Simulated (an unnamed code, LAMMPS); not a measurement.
# Settings and their price: liquid mixture of sulfolane and H2O at 380 K (192 atoms)

Density of this cell: 1.17 g/cm³. The cell holds 192 atoms: 28 O, 12 S, 48 C and 104 H. Its edges and angles: a = 12.923 Å, b = 12.923 Å, c = 12.923 Å, α = 90.0°, β = 90.0°, γ = 90.0°. 12 sulfolane, 4 H2O placed at random, at 1.17 g/cm³; overlaps pushed apart, then 10 ps at 450 K with MMFF94 bonds, angles, torsions, charges and radii (Halgren, J. Comput. Chem. 17, 490 (1996)) in harmonic and 12-6 forms; SPC/E water (Berendsen, Grigera and Straatsma, J. Phys. Chem. 91, 6269 (1987)). Snapshot after 20 ps at 380 K and fixed volume.

Geometry: as built.

Reference run: Kohn-Sham DFT, PBE+D4, PAW (set soft_2), plane waves (unnamed code), cutoff 420 eV, Γ point, fixed occupations.

```
r.m.s. force component                           : 0.982 eV/Å
pressure                                         : 3.031 GPa
gap (highest filled to lowest empty level) : 4.677 eV
SCF cycles                                       : 11
time                                             : 17 s on 8 threads of Intel Xeon Platinum 8375C at 2.90GHz (Ice Lake), shared host
```

Q: Estimate how much each variant changes the results, and its time and memory.
- cutoff 500 eV
- rPW86 exchange with PBE correlation+rVV10
- functional PBEsol+D4
- spin polarised
- own harder PAW set (930 eV)
- support functions low
- basis.xc_grid = 3

Each row is set against the plane-wave reference (Kohn-Sham DFT, PBE+D4, PAW (set soft_2), plane waves; r.m.s. force component 0.982 eV/Å). Energies are set beside the reference only for runs with its functional, potentials and electron count. The program adds a Pulay correction for the finite basis to its stress, so pressure follows the cutoff otherwise than in a code without one. Times are for 8 threads of Intel Xeon Platinum 8375C at 2.90GHz (Ice Lake), shared host. The reference's time includes ELF and grids, which some other runs skip.

| run | Δ force, r.m.s. (meV/Å) | share of r.m.s. force (%) | Δ energy (meV/atom) | Δ pressure (GPa) | Δ gap (eV) | cycles | time | host memory (GiB) |
| --- | --- | --- | --- | --- | --- | --- | --- | --- |
| reference | - | - | - | - | - | 11 | 17 s | 3.1 |
| cutoff 500 eV | 4.40 | 0.448 | -2.68 | -0.0164 | 6.0e-4 | 11 | 20 s | 3.8 |
| rPW86 exchange with PBE correlation+rVV10 | 104 | 10.6 | - | 0.600 | -0.246 | 11 | 27 s | 3.7 |
| functional PBEsol+D4 | 135 | 13.7 | - | -0.615 | 0.0534 | 11 | 17 s | 3.1 |
| spin polarised § | 0.016 | 0.0016 | 0 | 0 | 0 | 13 | 20 s | 3.5 |
| own harder PAW set (930 eV) | 5.85 | 0.595 | - | -0.0164 | 9.0e-4 | 13 | 58 s | 9.2 |
| support functions low | 6.1 | 0.621 | -3.94 | -0.029 | -0.0022 | 13 | 81 s | 3.7 |
| basis.xc_grid = 3 | 0.003 | 3.0e-4 | -0.0029 | 0 | 0 | 11 | 17 s | 3.5 |

§ No starting moments were typed, so this run doesn't test for magnetism.

Among the changes of functional, dispersion, potentials or spin set against this reference that can be judged, functional PBEsol+D4 moves the forces most, by 135 meV/Å r.m.s. (14 %). Left aside, for changing more than the model or being in doubt: spin polarised (0.016 meV/Å). Among numerical settings the force difference runs from 0.003 meV/Å (basis.xc_grid = 3) to 6.1 meV/Å (support functions low). At 192 atoms the run with support functions low takes roughly 4.8 times the time of plane waves (whose run also made extra analyses, so the like-for-like ratio is larger), in 13 SCF cycles against 11. Differences between support functions and plane waves include what basis error the plane-wave run still has. 

[Logs are printed without paths, hosts, clocks, repeated set-up lines and the standing remarks that a program may print on its own settings, such as how far it seeks lower states.]

[Hosts, paths, dates, database ids (printed as entryN), source tags and the programs' standing remarks are cut or masked in the printed files.]

[The MMFF94 radii named for the starting cell were scaled by 0.96; in molecules described by MMFF94, hydrogen bound to N, O or S took a small fixed 12-6 site in their place.]
